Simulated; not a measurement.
# A ladder of settings on CmSe2 (P4/nmm) (54 atoms), part 4 of 5

One fixed geometry of CmSe2 (P4/nmm) (54 atoms) is solved on a ladder of settings. A setting counts as converged where the r.m.s. difference of forces stays under 1 % of the r.m.s. force.

Kohn-Sham DFT, PBE, PAW (set soft_2), plane waves.

The cell: 18 Cm and 36 Se. No spin–orbit coupling is included.

So far. Step 8 (Own harder PAW set (940 eV)): Forces differ from the reference by 0.61 meV/Å r.m.s., 0.25 % of their size; the pressure by +0.025 GPa. It took 21 s and 28 cycles; the reference's time can't be set against it, since the two runs asked for unlike analyses. Step 9 (Functional PBE0): Forces differ from the reference by 88 meV/Å r.m.s., 36 % of their size; the pressure by -0.46 GPa. It took 4.9 min and 191 cycles; the reference's time can't be set against it, since the two runs asked for unlike analyses.

In doubt: an open 5f shell, unless half filled, can sit in one of many states, so energies may not be the lowest and differences between runs may mislead; the hybrid run may have settled on a false gap or state (step 9), so the values of those runs are not to be relied on.

### 10. Dispersion D4

Semilocal functionals miss long-range dispersion, so a term for it is added. Such a term doesn't depend on the density, so the levels stay.

This step: Kohn-Sham DFT, PBE+D4, PAW (set soft_2), plane waves.

input.yaml

```yaml
crystal:
  lattice:
    - [12.288, 0.0, 0.0]
    - [0.0, 12.288, 0.0]
    - [0.0, 0.0, 8.369]
  atoms:
    [... the 54 atom lines of step 2 ...]
magnetization:
  spin_polarized: true
kpoints:
  mp_grid: { grid: [1, 1, 2] }
hamiltonian:
  xc: pbe
  dispersion: d4
scf:
  occupations: { method: fermi_dirac, width: 0.05 }
  lower_state_search: "off"
output:
  forces: true
  stress: true
  populations: true
  dos:
    method: { smearing: { sigma: 0.08 } }
    de: 0.1
    projected: { site_lists: { Cm: [Cm], Se: [Se] } }
  eigenvalues: true
```

Launch:

```bash
> dft run input.yaml --threads 6 --pin off --max-ram 102400MiB --backend cuda --events-out ev --progress --plain --runs-dir out
```

Numbers of over 12 decimals in the logs are rounded to 6 here.

Log:

```text
[...]
GPU FFT provider: cuFFT
GPU libraries: cuBLAS 13.8.2, cuFFT 12.4.0, cuSOLVER 12.3.4
Crystal: 54 atoms, lattice volume = 1263.677 Å³
Basis set: ecut = 420 eV, 24659 PW (Γ), exchange–correlation on 180×180×120 points (8 copies of the dense FFT grid, shifted against one another)
Bands: 616, of which v1, the nominal top of the filled ones, is band 450 counted from 1 (449 counted from 0)
Symmetry: 1 space group operations
[...]
k-points: 2
[...]
Starting moments: Σ|m| = 126 μB on 18 of 54 sites
[...]
GPU buffer pool allocated for 486000 grid points (all kernels)
[...]
SCF iter   1: F=—  HF=-488810.469903 eV  |F-HF|=—  |Δ(HF+E_count)|=         —  Δρ=4.52e-1 (↑4.52e-1 ↓1.48e-1)  dr2=7.18e3  dr2_m=3.24e2  M=-17.795 μB ∫|m|=17.940 μB  β_m=0.03  ethr=3.10e-3  ⟨swp⟩=5.0  Hψ=7529  notcnv=0  defer=77
[...]
SCF iter   2: F=—  HF=-488709.969001 eV  |F-HF|=—  |Δ(HF+E_count)|=    1.01e2  Δρ=3.88e-1 (↑3.88e-1 ↓1.38e-1)  dr2=5.79e3  dr2_m=2.22e2  M=-28.576 μB ∫|m|=28.716 μB  β_m=0.03  ethr=3.10e-3  ⟨swp⟩=2.0  Hψ=3644  notcnv=0  defer=412
[...]
SCF iter  14: F=—  HF=-488496.100719 eV  |F-HF|=—  |Δ(HF+E_count)|=    3.51e0  Δρ=3.94e-3 (↑3.15e-3 ↓3.94e-3)  dr2=1.29e0  dr2_m=2.08e-2  M=-121.714 μB ∫|m|=127.453 μB  β_m=0.30  ethr=4.37e-4  ⟨swp⟩=4.5  Hψ=4249  notcnv=0  defer=383
[...]
SCF iter  16: F=—  HF=-488500.865649 eV  |F-HF|=—  |Δ(HF+E_count)|=    2.40e0  Δρ=1.73e-3 (↑1.73e-3 ↓1.46e-3)  dr2=3.67e-1  dr2_m=1.14e-3  M=-121.472 μB ∫|m|=127.640 μB  β_m=0.59  ethr=1.01e-4  ⟨swp⟩=3.2  Hψ=4140  notcnv=0  defer=380
[...]
SCF iter  26: F=—  HF=-488500.823461 eV  |F-HF|=—  |Δ(HF+E_count)|=   8.85e-8  Δρ=1.04e-6 (↑1.04e-6 ↓7.83e-7)  dr2=1.90e-7  dr2_m=1.55e-9  M=-121.012 μB ∫|m|=128.018 μB  β_m=0.88  ethr=5.76e-11  ⟨swp⟩=2.0  Hψ=3738  notcnv=0  defer=379
SCF iter  27: F=-488500.823461 eV  HF=-488500.823461 eV  |F-HF|=5.53e-8  |Δ(HF+E_count)|=   1.13e-8  Δρ=5.94e-7 (↑5.94e-7 ↓5.89e-7)  dr2=6.44e-8  dr2_m=1.59e-10  M=-121.012 μB ∫|m|=128.018 μB  ethr=1.11e-11  ⟨swp⟩=9.8  Hψ=10861  notcnv=0
SCF 1 converged in 27 iterations: F = -488500.823461 eV  dr2 = 6.44e-8
[...]
SCF converged after 27 iterations
Magnetization: -121.0122 μB (389.4939 up, 510.5061 down)
Absolute magnetization: 127.8539 μB (∫|ρ↑−ρ↓|, with the PAW one-centre terms)
[...]
Per-site moments (μB) at R_I (Å): [(-6.629519, 1.200293), (-6.637114, 1.217675), (0.133015, 1.179556), (0.131389, 1.179556), (0.024577, 1.206531), [...]
Free energy (F): -488500.823461 eV
[...]
Internal energy: -488500.698969 eV  (E = F + TS)
E sigma→0 (E₀):  -488500.761215 eV
Entropy (-TS):   -0.124492 eV (-2.305 meV/atom)
Fermi energy:    12.905267 eV
[...]
Σ components = -488500.823461   (vs F -488500.823461, Δ=0.00e0)
--- Forces (eV/Å), atoms counted from 1 ---
  atom   1  Cm     0.34922231     0.04952876    -0.33151785
  atom   2  Cm    -0.17167832    -0.32439104     0.04794601
  atom   3  Se    -0.22943581     0.05020054     0.09485856
  atom   4  Se     0.07260683     0.19258403     0.27040290
[...]
atom  54  Se     0.17511961    -0.11712532    -0.48251592
  max |Σ_I F_I| component: 1.87e-5 eV/Å
--- Stress (GPa, compression-positive) ---
       -2.501247       0.002600       0.076692
        0.002600      -2.407395      -0.017733
        0.076692      -0.017733      -2.170500
  P = ⅓ Tr σ = -2.3597 GPa (-23.597 kbar)
--- Band table (eV) ---
[...]
--- Löwdin populations: 54 sites ---
  site symbol       q [e]    m [muB]
     0     Cm     17.7652    -6.9406
     1     Cm     17.7679    -6.9307
     2     Se     15.9656     0.1699
[...]
53     Se     16.1854     0.0475
  spilling = 0.001584 (of n_electrons = 900.000000)
```

Elapsed: 8 s, on 1 × NVIDIA H100 80GB HBM3 with 6 threads of AMD EPYC 7R13 (Zen 3), shared host; peak memory 1.7 GiB; 16 s of CPU time.

That memory is the host's; the program planned up to 18.1 GiB on the GPU.

Forces differ from the reference by 12 meV/Å r.m.s., 4.9 % of their size; the pressure by -4.4 GPa.

### 11. Cutoff 250 eV

A lower cutoff means fewer plane waves; the question is what that does to the forces. It goes from 420 to 250 eV.

This step: Kohn-Sham DFT, PBE, PAW (set soft_2), plane waves.

input.yaml, as its differences from that of step 10:

```diff
@@ -13,3 +13,2 @@
   xc: pbe
-  dispersion: d4
 scf:
@@ -26 +25,3 @@
   eigenvalues: true
+basis:
+  ecutwfc: "250 eV"
```

Log:

```text
[...]
GPU FFT provider: cuFFT
GPU libraries: cuBLAS 13.8.2, cuFFT 12.4.0, cuSOLVER 12.3.4
Crystal: 54 atoms, lattice volume = 1263.677 Å³
Basis set: ecut = 250 eV, 11325 PW (Γ), exchange–correlation on 128×128×90 points (8 copies of the dense FFT grid, shifted against one another)
Bands: 616, of which v1, the nominal top of the filled ones, is band 450 counted from 1 (449 counted from 0)
Symmetry: 1 space group operations
[...]
k-points: 2
[...]
Starting moments: Σ|m| = 126 μB on 18 of 54 sites
[...]
GPU buffer pool allocated for 184320 grid points (all kernels)
[...]
SCF iter   1: F=—  HF=-488672.672211 eV  |F-HF|=—  |Δ(HF+E_count)|=         —  Δρ=4.25e-1 (↑4.25e-1 ↓1.38e-1)  dr2=6.58e3  dr2_m=2.92e2  M=-21.918 μB ∫|m|=22.055 μB  β_m=0.03  ethr=3.10e-3  ⟨swp⟩=5.0  Hψ=7072  notcnv=0  defer=6
[...]
SCF iter  27: F=-488403.845327 eV  HF=-488403.845327 eV  |F-HF|=7.04e-8  |Δ(HF+E_count)|=   2.91e-8  Δρ=5.91e-7 (↑5.91e-7 ↓4.54e-7)  dr2=8.05e-8  dr2_m=2.54e-10  M=-120.860 μB ∫|m|=127.114 μB  ethr=1.11e-11  ⟨swp⟩=8.5  Hψ=11299  notcnv=0
SCF 1 converged in 27 iterations: F = -488403.845327 eV  dr2 = 8.05e-8
[...]
SCF converged after 27 iterations
Magnetization: -120.8599 μB (389.5700 up, 510.4300 down)
Absolute magnetization: 126.9654 μB (∫|ρ↑−ρ↓|, with the PAW one-centre terms)
[...]
Per-site moments (μB) at R_I (Å): [(-6.619213, 1.200293), (-6.623830, 1.217675), (0.125433, 1.179556), (0.122086, 1.179556), (0.013472, 1.206531), [...]
Free energy (F): -488403.845327 eV
[...]
Internal energy: -488403.732440 eV  (E = F + TS)
E sigma→0 (E₀):  -488403.788884 eV
Entropy (-TS):   -0.112888 eV (-2.091 meV/atom)
Fermi energy:    12.783411 eV
[...]
--- Forces (eV/Å), atoms counted from 1 ---
  atom   1  Cm     0.36761077     0.05262011    -0.33329547
  atom   2  Cm    -0.20859189    -0.37890603    -0.03631651
  atom   3  Se    -0.24196470     0.07794055     0.10596027
  atom   4  Se     0.06933688     0.21118861     0.34506064
  atom   5  Se    -0.19712382    -0.35488057     0.21483700
  atom   6  Se    -0.56251803     0.21762833    -0.44580404
  atom   7  Cm     0.01946865    -0.04031858    -0.62100348
  atom   8  Cm     0.11822485    -0.06700297     0.03501361
  atom   9  Se    -0.02292836    -0.12785303     0.09370465
  atom  10  Se    -0.07744861    -0.03359914     0.42644914
  atom  11  Se     0.21392054     0.01751768     0.12637372
  atom  12  Se     0.10910985     0.09032303    -0.07356767
  atom  13  Cm    -0.15670713    -0.31591686    -0.03515981
  atom  14  Cm    -0.23941058     0.54233946    -0.27612419
[...]
atom  53  Se    -0.26679355    -0.10696516    -0.26367656
  atom  54  Se     0.21620657    -0.14648880    -0.50457269
  max |Σ_I F_I| component: 4.62e-5 eV/Å
--- Stress (GPa, compression-positive) ---
        2.469471       0.010675       0.101682
        0.010675       2.617825      -0.045134
        0.101682      -0.045134       3.093409
  P = ⅓ Tr σ = 2.7269 GPa (27.269 kbar)
--- Band table (eV) ---
[...]
--- Löwdin populations: 54 sites ---
  site symbol       q [e]    m [muB]
     0     Cm     17.7650    -6.8958
     1     Cm     17.7678    -6.8854
     2     Se     15.9644     0.1584
[...]
53     Se     16.1853     0.0299
  spilling = 0.001622 (of n_electrons = 900.000000)
```

Elapsed: 7.2 s, on 1 × NVIDIA H100 80GB HBM3 with 6 threads; peak memory 1.3 GiB; 13 s of CPU time.

That memory is the host's; the program planned up to 12.9 GiB on the GPU.

Forces differ from the reference by 40 meV/Å r.m.s., 16 % of their size, far over a tolerance of 1 %; the energy by +1086 meV/atom and the pressure by +0.64 GPa. The setting is coarser than the default on purpose.

### 12. A run with a doubtful setting

The input is spoilt on purpose; the run shows how that looks.

input.yaml, the sections that differ from step 11:

```yaml
scf:
  occupation: { method: fermi_dirac, width: 0.05 }
  lower_state_search: "off"
  max_iter: 60
output:
  forces: true
# crystal, magnetization, kpoints, hamiltonian: as in step 11
# basis: removed
```

Log:

```text
Error: YAML parse error: error: line 68 column 3: unknown field `occupation`, expected one of max_iter, algorithm, n_extra_bands, self_checks, convergence, lower_state_search, omitted_lower_state_checks, lower_solution_reach, mixing, occupations, eigensolver, initial_density, exx
  --> <input>:68:3
   |
66 |   xc: pbe
67 | scf:
68 |   occupation: { method: fermi_dirac, width: 0.05 }
   |   ^ unknown field `occupation`, expected one of max_iter, algorithm, n_extra_bands, self_checks, convergence, lower_state_search, omitted_lower_state_checks, lower_solution_reach, mixing, occupations, eigensolver, initial_density, exx
69 |   lower_state_search: "off"
70 |   max_iter: 60
   |
```

The job ended after 0.03 s (6 threads; peak memory 0.027 GiB).

The run ended with an error.

The program's message: “Error: YAML parse error: error: line 68 column 3: unknown field `occupation`, expected one of max_iter, algorithm, n_extra_bands, self_checks, convergence, lower_state_search, omitted_lower_state_chec …”

The fault in the input: a misspelt key (scf.occupation.method = "fermi_dirac", scf.occupation.width = 0.05, scf.occupations.method removed and scf.occupations.width removed). The fix is to spell the key as the program knows it.

### 13. Cost against change

Differences are against the plane-wave reference (Kohn-Sham DFT, PBE, PAW (set soft_2), plane waves), whose r.m.s. force component is 0.247 eV/Å. Energies are set beside the reference only for runs with its functional, potentials and electron count. The program adds a Pulay correction for the finite basis to its stress, so pressure follows the cutoff otherwise than in a code without one. Times are for 1 × NVIDIA H100 80GB HBM3 with 6 threads of AMD EPYC 7R13 (Zen 3), shared host. The reference's time includes the DOS and grids, which some other runs skip.

```csv
run,"Δ force, r.m.s. (meV/Å)",share of r.m.s. force (%),Δ energy (meV/atom),Δ pressure (GPa),cycles,time,host memory (GiB),planned on the GPU (GiB),moment (μB)
reference,-,-,-,-,27,8.8 s,1.7,18,-121.0
Γ point alone,66.8,27.0,2.26,-0.0469,26,8.6 s,1.3,7.7,-123.9
support functions high,0.266,0.108,-2.50,-0.0018,34,36 s,1.5,13,-121.0
cutoff 350 eV,0.88,0.356,6.80,0.015,27,9.2 s,1.5,16,-121.0
functional r2SCAN (500 eV),66.2,26.8,-,0.149,26,16 s,1.9,19,-122.6
functional BLYP,34.5,13.9,-,5.33,27,10 s,1.7,18,-120.8
own harder PAW set (940 eV),0.607,0.245,-,0.0255,28,21 s,6.2,44,-121.0
functional PBE0,88.3,35.7,-,-0.460,191,4.9 min,6.9,22,-122.0
dispersion D4,12.0,4.85,-,-4.45,27,8 s,1.7,18,-121.0
cutoff 250 eV,39.7,16.0,1086,0.637,27,7.2 s,1.3,13,-120.9
```

### 14. What the reference run shows

The comparisons rest on this run, so its electronic structure is set out here.

Neighbours are counted within 3.52 Å (Se-Cm).

Length of the force by element and coordination:

```csv
element,coordination,atoms,mean length of the force (eV/Å),spread,least,most
Cm,all,18,0.405,0.183,0.136,0.817
Se,all,36,0.389,0.159,0.0944,0.668
Se,4,18,0.4,0.139,0.146,0.602
Se,5,18,0.378,0.175,0.0944,0.668
```

Löwdin charges by element and coordination (they lack the spilled electrons, 0.026 e an atom on average):

```csv
element,coordination,atoms,mean charge (e),spread,least,most
Cm,all,18,0.245,0.0228,0.215,0.289
Se,all,36,-0.0829,0.112,-0.226,0.0429
Se,4,18,0.0282,0.0139,-5.0e-4,0.0429
Se,5,18,-0.194,0.0126,-0.226,-0.170
```

Magnetic moments by element and coordination:

```csv
element,coordination,atoms,mean moment (μB),spread,least,most
Cm,all,18,-6.64,0.0121,-6.67,-6.62
Se,all,36,0.08,0.0562,0.0181,0.155
Se,4,18,0.136,0.0104,0.118,0.155
Se,5,18,0.0243,0.0037,0.0181,0.0317
```

States in the cell by windows of 1 eV, zero at the Fermi level; the larger projections on atomic orbitals stand beside the total:

```csv
from (eV),to (eV),total up,total down,Cm f,Se p,Cm d
-10,-7,0.0,0.0,0.0,0.0,0.0
-7,-6,1.4,1.4,0.0,2.2,0.4
-6,-5,5.0,5.4,0.1,7.9,1.1
-5,-4,14.0,20.0,1.4,24.8,3.8
-4,-3,19.5,40.8,16.4,34.1,7.3
-3,-2,29.3,114.4,99.9,33.2,8.5
-2,-1,24.6,29.5,9.8,35.1,7.5
-1,0,7.5,10.8,2.1,14.1,1.1
0,1,13.7,6.8,11.0,6.6,2.0
1,2,115.9,2.5,106.7,6.3,3.6
2,3,5.0,23.8,1.0,8.0,15.0
3,4,21.9,21.5,1.3,4.4,29.6
4,5,21.7,24.6,0.5,6.2,28.3
```

Between -26 and -10 eV lie 180 more states.

The stored curve holds about 503 of the 900 electrons; the rest, give or take the few that broadening carries across the Fermi level, lie in deeper levels below its range.

The levels nearest the highest filled one (over half full), pooled over k-points and spins:

```csv
level less the highest filled one (eV),occupation
-0.139,0.97
-0.116,0.953
-0.0633,0.876
-0.0393,0.814
-0.0221,0.756
0,0.666
0.0637,0.358
0.0858,0.263
0.0989,0.216
0.121,0.15
0.230,0.02
0.321,0.003
```

Spin density in the ac plane at fractional y = 0.000, with atoms of Cm and Se within 0.2 Å of it.

Values in e/Å³, 12 rows by 16 columns, each cell a mean:
```
 0.0  0.0  0.0  0.0  0.0  0.0  0.0  0.0  0.0  0.0  0.0  0.0  0.0  0.0  0.0  0.0
 0.0  0.0  0.0  0.0  0.0  0.0  0.0  0.0  0.0  0.0  0.0  0.0  0.0  0.0  0.0  0.0
 0.0  0.0  0.0  0.0  0.0  0.0  0.0  0.0  0.0  0.0  0.0  0.0  0.0  0.0  0.0  0.0
 0.0  0.0  0.0  0.0  0.0  0.0  0.0  0.0  0.0  0.0  0.0  0.0  0.0  0.0  0.0  0.0
 0.0  0.0  0.0  0.0  0.0  0.0  0.0  0.0  0.0  0.0  0.0  0.0  0.0  0.0  0.0  0.0
 0.0  0.0  0.0  0.0  0.0  0.0  0.0  0.0  0.0  0.0  0.0  0.0  0.0  0.0  0.0  0.0
 0.0  0.0  0.0  0.0  0.0  0.0  0.0  0.0  0.0  0.0  0.0  0.0  0.0  0.0  0.0  0.0
 0.0 -0.1 -1.1 -0.5  0.0  0.0  0.0 -0.6 -0.9 -0.1  0.0  0.0 -0.2 -0.6 -0.1  0.0
 0.0 -0.5 -6.2 -2.6 -0.1  0.0 -0.1 -3.2 -5.6 -0.3  0.0  0.0 -1.6 -6.1 -0.8  0.0
 0.0 -0.2 -1.7 -0.7  0.0  0.0  0.0 -1.0 -1.8 -0.1  0.0  0.0 -0.8 -2.9 -0.4  0.0
 0.0  0.0 -0.1  0.0  0.0  0.0  0.0  0.0 -0.1  0.0  0.0  0.0  0.0 -0.1  0.0  0.0
 0.0  0.0  0.0  0.0  0.0  0.0  0.0  0.0  0.0  0.0  0.0  0.0  0.0  0.0  0.0  0.0
```
Columns run along a (12.3 Å), rows up along c (8.4 Å). Atoms in or near the plane, at fractional coordinates: Cm at (0.16, 0.28), Se at (0.00, 0.00), Se at (0.17, 0.63), Cm at (0.50, 0.27), Se at (0.34, 0.00), Se at (0.50, 0.62), Cm at (0.83, 0.26), Se at (0.67, 0.00), Se at (0.83, 0.63).

[end of part 4 of 5]

[Logs are printed without paths, hosts, clocks, repeated set-up lines and the standing remarks that a program may print on its own settings, such as how far it seeks lower states.]

[Hosts, paths, dates, database ids (printed as entryN), source tags and the programs' standing remarks are cut or masked in the printed files.]
